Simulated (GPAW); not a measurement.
# Core-hole calculation of the Li K edge in LiMoO2 (R-3m), part 4 of 4

How does the Li K edge of LiMoO2 (R-3m) move when the bonds are compressed or stretched?

GPAW 26.7.0; X-ray absorption from dipole matrix elements to empty bands, plane-wave PAW LDA.

So far. Step 6 (Spectrum with XCH, Li atom 4): The scaled spectrum changes by 25 % r.m.s. A shift of +0.4 eV leaves 9 %. Another feature, at 6.7 eV (3.00), becomes the highest below 16 eV; the one at 7.5 eV (3.21) is now at 8.1 eV (2.87). Step 8 (Spectrum with XCH, Li atom 4): Against the first run the r.m.s. difference is 8 %. The highest intensity below 16 eV goes from 7.5 eV (3.21) to 7.4 eV (3.32).

## 10. Spectrum with XCH, Li atom 4

Shorter bonds are expected to push antibonding states and scattering resonances up, and longer ones down; the cell is scaled to test that.

Changed against the first core-hole run: volume scale from 1 to 1.09.

File xas.py:

```python
import numpy as np
from ase import Atoms
from ase.parallel import parprint, paropen
from gpaw import GPAW, PW, FermiDirac, Mixer, MixerDif, setup_paths
from gpaw.test import gen
setup_paths.insert(0, '.')
gen('Li', name='fch1s', xcname='LDA', corehole=(1, 0, 1), write_xml=True)
from gpaw.mpi import world
world.barrier()

atoms = Atoms('Mo4O8Li4',
    cell=[[5.69994704, 0, 0],
     [2.84997352, -4.93629894, 0],
     [2.84997352, 1.64543298, -5.50574151]],
    scaled_positions=[[0, 0, 0],
     [0, 0.5, 0],
     [0.5, 0, 0],
     [0.5, 0.5, 0],
     [0.50721358, 0.24639321, 0.73917963],
     [0.50721358, 0.74639321, 0.73917963],
     [0.00721358, 0.24639321, 0.73917963],
     [0.00721358, 0.74639321, 0.73917963],
     [0.49278642, 0.75360679, 0.26082037],
     [0.49278642, 0.25360679, 0.26082037],
     [0.99278642, 0.75360679, 0.26082037],
     [0.99278642, 0.25360679, 0.26082037],
     [0, 0.5, 0.5],
     [0, 0, 0.5],
     [0.5, 0.5, 0.5],
     [0.5, 0, 0.5]],
    pbc=True)
atoms.calc = calc = GPAW(legacy_gpaw=True, mode=PW(500, force_complex_dtype=True), xc='LDA', setups={12: 'fch1s'},
    kpts={'size': (5, 5, 5), 'gamma': True}, occupations=FermiDirac(0.1),
    charge=-1, mixer=Mixer(0.1, 5, 50), maxiter=150,
    convergence={'density': 0.0001, 'eigenstates': 1e-6}, txt='scf.txt')
energy = atoms.get_potential_energy() + calc.get_reference_energy()
ef = calc.get_fermi_level()
out = dict(energy=energy, fermi=ef, forces=atoms.get_forces().tolist())
parprint(f'all-electron energy {energy:.4f} eV, Fermi level {ef:.4f} eV')
ev = np.array([[calc.get_eigenvalues(k, s) for k in range(len(calc.get_ibz_k_points()))] for s in range(calc.get_number_of_spins())])
out['homo'], out['lumo'], out['counts'] = ev[ev < ef].max(), ev[ev > ef].min(), sorted(set((ev < ef).sum((0, 2)).tolist()))
out['filled'] = (ev[:, 0] < ef).sum(1).tolist()

from ase.units import Ha
from gpaw.xas import dipole_matrix_elements
nb = int(calc.get_number_of_electrons() / 2) + 115
top, nb = nb, nb + 8 + nb // 12
nscf = calc.fixed_density(kpts={'size': (7, 7, 7), 'gamma': True}, nbands=nb,
    convergence={'bands': top, 'eigenstates': 5e-3}, maxiter=60, txt='nscf.txt')
cell = atoms.cell.array
ops = [cell.T @ U.T @ np.linalg.inv(cell.T) for U in nscf.wfs.kd.symmetry.op_scc]
E = np.arange(-6, 34, 0.1)
fwhm = np.interp(E, [4, 25], [0.9, 3.5])
Y, X, zero, highest = 0, 0, 1e9, 1e9
for spin in range(nscf.get_number_of_spins()):
    wfs = nscf.wfs
    mine = wfs.bd.get_slice()  # this rank's bands
    A = dipole_matrix_elements(wfs.setups[12])
    eps = np.zeros((wfs.kd.nibzkpts, nb))
    d = np.zeros((3, A.shape[1], wfs.kd.nibzkpts, nb), complex)
    for kpt in wfs.kpt_u:
        if kpt.s == spin and 12 in kpt.P_ani:
            eps[kpt.k, mine] = kpt.eps_n * Ha
            d[:, :, kpt.k, mine] = (kpt.weight * wfs.nspins / 2) ** 0.5 * np.inner(A, kpt.P_ani[12])
    world.sum(eps)
    world.sum(d)
    T = np.einsum('amkn,bmkn->abkn', d, d.conj()).real
    T = sum(np.einsum('ai,ijkn,bj->abkn', R, T, R) for R in ops) / len(ops)
    empty = eps > ef
    zero, highest = min(zero, eps[empty].min()), min(highest, eps[:, top - 1].min())
    lines = [(eps, T, empty)] if spin == 0 else lines + [(eps, T, empty)]
for eps, T, empty in lines:
    f = np.einsum('aakn->akn', T).reshape(3, -1)
    x = eps.ravel() - zero
    w = np.interp(x, E, fwhm) / 2.35482
    g = np.exp(-0.5 * ((E[:, None] - x) / w) ** 2) / (w * (2 * np.pi) ** 0.5)
    Y = Y + (f * empty.ravel()) @ g.T
    X = X + (f * ~empty.ravel()) @ g.T
out.update(E=E.round(2).tolist(), xas=Y.tolist(), xes=X.tolist(), zero=zero, valid=highest - zero, nk=len(eps), nb=nb)
for i in range(0, len(E), 10):
    parprint(f'{E[i]:7.2f}', *(f'{v:10.3e}' for v in Y[:, i]))
import json
with paropen('out.json', 'w') as f:
    json.dump(out, f)
```

Launch:

```
$ OMP_NUM_THREADS=1 mpirun -n 4 gpaw python xas.py
```

Numbers of over 12 decimals in the logs are rounded to 6 here.

What it wrote:

```text
Input parameters:
  charge: -1
  convergence: {density: 0.0001,
                eigenstates: 1e-06}
  kpts: {gamma: True,
         size: (5, 5, 5)}
  maxiter: 150
  mixer: {backend: pulay,
          beta: 0.1,
          method: separate,
          nmaxold: 5,
          weight: 50}
  mode: {ecut: 500.0,
         force_complex_dtype: True,
         name: pw}
  occupations: {fixmagmom: False,
[...]
warnings.warn('Using symmetrized grid: ({},{},{}).\n'.format(*N_c))
<dir> UserWarning: Initial realspace grid (30,30,35) inconsistent with symmetries.
  warnings.warn(
<dir> UserWarning: Using symmetrized grid: (35,35,35).

  warnings.warn('Using symmetrized grid: ({},{},{}).\n'.format(*N_c))
all-electron energy -457176.9732 eV, Fermi level 9.1012 eV
[...]
32.00  1.023e-03  1.023e-03  9.744e-04
  33.00  9.025e-04  9.025e-04  1.024e-03
[key lines of the parts left out:]
Converged after 16 iterations.
Dipole moment: (0.000000, -0.000000, -0.000000) |e|*Ang
Free energy:   -143.502878
Fermi level: 9.10122
```

Run time: 9.8 min. Hardware: 4 MPI ranks of Arm Neoverse V1, shared host; peak memory 0.91 GiB.

```
E (eV)  first run  this run
  -2.0       0.00      0.00
  -1.0       0.00      0.00
   0.0       0.03      0.03
   1.0       0.08      0.17
   2.0       0.97      1.02
   3.0       0.58      0.31
   4.0       0.29      0.58
   5.0       1.49      2.15
   6.0       2.92      3.12
   7.0       3.07      3.52
   8.0       2.91      1.99
   9.0       1.21      0.87
  10.0       0.75      0.91
  11.0       1.12      1.41
  12.0       1.42      1.12
  13.0       0.85      0.54
  14.0       0.48      0.41
  15.0       0.40      0.32
  16.0       0.32      0.27
  17.0       0.29      0.29
  18.0       0.30      0.34
  19.0       0.33      0.38
  20.0       0.35      0.39
  21.0       0.35      0.37
  22.0       0.33      0.33
  23.0       0.30      0.30
  24.0       0.28      0.30
  25.0       0.28      0.35
  26.0       0.32      0.43
  27.0       0.38      0.50
  28.0       0.45      0.53
  29.0       0.49      0.50
  30.0       0.48      0.43
  31.0       0.43      0.37
  32.0       0.36      0.33
```

Against the first run the r.m.s. difference is 23 %. A shift of -0.4 eV leaves 7 %. The highest intensity below 16 eV goes from 7.5 eV (3.21) to 7.1 eV (3.52).

The photon energy of the zero moves by +0.08 eV.

## 11. The volumes side by side

```
volume  nearest distance (Å)  shift of the zero (eV)  maximum 1 (eV above own zero)  maximum 2 (eV above own zero)  maximum 3 (eV above own zero)
  0.91                 1.984                   -0.14                            2.6                            8.1                           12.5
     1                 2.048                   +0.00                            2.3                            7.5                           11.8
  1.03                 2.068                   +0.02                            2.2                            7.4                           11.6
  1.09                 2.108                   +0.08                            2.0                            7.1                           11.2
```

The curves, each shifted by its zero's change so that they share one photon-energy axis, counted from the zero at V × 1:

```
E (eV)  V × 0.91  V × 1  V × 1.03  V × 1.09
  -2.0      0.00   0.00      0.00      0.00
  -1.0      0.00   0.00      0.00      0.00
   0.0      0.03   0.03      0.03      0.02
   1.0      0.06   0.08      0.10      0.13
   2.0      0.76   0.97      1.01      1.02
   3.0      0.85   0.58      0.49      0.35
   4.0      0.28   0.29      0.35      0.50
   5.0      0.92   1.49      1.69      2.01
   6.0      2.65   2.92      2.98      3.09
   7.0      2.88   3.07      3.20      3.49
   8.0      2.87   2.91      2.72      2.19
   9.0      1.89   1.21      1.06      0.90
  10.0      0.81   0.75      0.78      0.88
  11.0      0.82   1.12      1.22      1.39
  12.0      1.32   1.42      1.36      1.17
  13.0      1.22   0.85      0.73      0.57
  14.0      0.65   0.48      0.45      0.41
  15.0      0.45   0.40      0.37      0.32
  16.0      0.39   0.32      0.30      0.27
  17.0      0.32   0.29      0.29      0.29
  18.0      0.30   0.30      0.31      0.33
  19.0      0.31   0.33      0.34      0.37
  20.0      0.31   0.35      0.36      0.39
  21.0      0.32   0.35      0.36      0.37
  22.0      0.31   0.33      0.33      0.33
  23.0      0.29   0.30      0.30      0.30
  24.0      0.27   0.28      0.29      0.30
  25.0      0.27   0.28      0.30      0.35
  26.0      0.27   0.32      0.35      0.42
  27.0      0.28   0.38      0.42      0.50
  28.0      0.33   0.45      0.49      0.53
  29.0      0.39   0.49      0.51      0.50
  30.0      0.44   0.48      0.47      0.44
  31.0      0.45   0.43      0.41      0.37
  32.0      0.42   0.36      0.35      0.33
```

## 12. Outcome

```
absorber and edge                               : Li K, atom 4 of the ground-state input (counted from 1)
surroundings                                    : 6 O at 2.05 Å (octahedral, site symmetry -3m)
highest intensity below 16 eV                   : 7.5 eV above the zero, height 3.21
photon energy of the zero, with the added terms : 53.6 eV (raw 56.9 eV; LDA puts this hole about 1 eV below PBE, itself good to a few eV)
```

In words: From V × 0.91 to V × 1.09 the nearest distance grows by 0.123 Å and the zero moves by +0.23 eV. Above their own zero, the maxima move from 2.6 to 2.0 eV, from 8.1 to 7.1 eV and from 12.5 to 11.2 eV. The one highest in energy moves most, in the direction that the rule ΔE·R² ≈ constant for scattering resonances gives. The Li K edge of atom 4, with 6 O at 2.05 Å (octahedral, site symmetry -3m), has its highest intensity of the first 16 eV at 7.5 eV above the zero, near 61 eV in photon energy (LDA puts this hole about 1 eV below PBE, itself good to a few eV), 3.2 times the mean level of the first 20 eV (Gaussian full width 0.9 eV up to 4 eV, rising linearly to 3.5 eV at 25 eV). At the Li K edge of atom 4 polarisation matters most near 7.8 eV, where the curves differ by 3.9 on this scale. The primitive cell holds an odd number of electrons, so a spin-paired run has to come out metallic; that is right for a metal, but some such compounds are magnetic or distorted insulators. The holes are only 5.5 Å apart, so the shape is probably not converged with cell size; no larger cell was run here. The structure is a computed Materials Project entry and may be a hypothetical form.

[Banner, clock and machine lines of the logs are left out without a mark of their own.]

[Logs are printed without paths, hosts, clocks, repeated set-up lines and the standing remarks that a program may print on its own settings, such as how far it seeks lower states.]

[Hosts, paths, dates, database ids (printed as entryN), source tags and the programs' standing remarks are cut or masked in the printed files.]

[Lists of maxima count a maximum above −3 eV only where it reaches 4 % of the highest in the window and stands out from its surroundings by 2 % of it (1.5 % where it reaches 55 %); shoulders and weaker maxima are passed over, and of the rest the first, up to two pre-edge ones and the few strongest are named.]
